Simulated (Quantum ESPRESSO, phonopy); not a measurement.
# HfN: free energy at 300 K against volume, fitted and tested on a withheld row

The database entry behind the starting cell differs from later determinations by our own check (about 0.3 % short), so it need not match the best structure at ambient conditions.

System: HfN, 1 Hf and 1 N in the cell, space group Fm-3m. From the study “Grüneisen parameters and expansion of HfN (Fm-3m)”.

Method: DFT PBEsol, scalar-relativistic, plane waves, GBRV ultrasoft pseudopotentials (Quantum ESPRESSO 7.5). Settings shared by all rows: cutoff 45 Ry. The q-mesh is coarse, and the expansion can converge slowly with it. The cell has an odd number of electrons and the run has no spin polarisation, so it is forced to be a metal; the real compound may order or distort. The printed pressures lie 0.30 GPa below −dE/dV of the same runs on average, in a series that spans 22 GPa: energy and stress disagree, as they do when the basis is incomplete, so the pressures are not converged.

Results; the value marked ? is withheld:

```
volume (Å³/atom)  free energy at 300 K (meV/atom)
          11.026                            17.41
          11.197                             6.94
          11.367                             1.52
          11.537                             0.72
          11.708                             4.22
          11.935                                ?
```

Choose a law, fit it, and give the withheld free energy at 300 K (volume = 11.935 Å³/atom).

**Law.** Energy against volume follows the Birch–Murnaghan form, which is a polynomial in the Eulerian strain: second order (which fixes B′ at 4), a parabola in t = (V/11.537)^(−2/3) − 1. In symbols, E = c0 + c1 t + c2 t², with free energy at 300 K in meV/atom.

**Fit.** Least squares on 5 rows gives c0 = 0.71437, c1 = -141.164 and c2 = 22359.5.

```
volume (Å³/atom)           t  computed     fit  computed − fit
          11.026    0.030663     17.41  17.408           0.002
          11.197    0.020142      6.94   6.943          -0.003
          11.367   0.0099457      1.52   1.522          -0.002
          11.537           0      0.72   0.714           0.006
          11.708  -0.0097608      4.22   4.222          -0.002
```

The slope vanishes at t = 0.003157, so the minimum lies at V = 11.537 × (1 + t)^(−3/2) = 11.48 Å³/atom. There B = V d²E/dV² = (4/9)(1 + t)² (d²E/dt²) / V = 279 GPa.

**Prediction.** At volume = 11.935 Å³/atom, t = -0.022357, so the law predicts 15.046 meV/atom. The computed value is 14.95 meV/atom, 0.096 below the prediction. The row lies beyond the fitted rows, so this is an extrapolation. The miss is 30 times the rms residual of the fit, 0.003.

Measured cost of this study's runs, whether or not they are used above (Quantum ESPRESSO's pw.x, PBEsol, HfN, cutoff 45 Ry), on shared hosts:

| run | atoms | k-mesh | supercell | hardware | runs | wall time |
| --- | --- | --- | --- | --- | --- | --- |
| SCF | 2 | 8×8×8 | – | 8 MPI ranks of Arm Neoverse V1 | 1 | 1.9 s |
| cell relaxation | 2 | 14×14×14 | – | 8 MPI ranks of Arm Neoverse V1 | 1 | 14 s |
| SCF | 2 | 14×14×14 | – | 8 MPI ranks of Arm Neoverse V1 | 6 | 3.7 to 4.7 s each |
| SCF | 16 in the unit cell | 6×6×6 | 2×2×2 | 4 MPI ranks of Arm Neoverse V1 | 7 | 6.4 to 7.4 min each |

[Logs are printed without paths, hosts, clocks, repeated set-up lines and the standing remarks that a program may print on its own settings, such as how far it seeks lower states.]

[Hosts, paths, dates, database ids (printed as entryN), source tags and the programs' standing remarks are cut or masked in the printed files.]

[A step with changed settings may run another functional than the one named; its input shows which.]
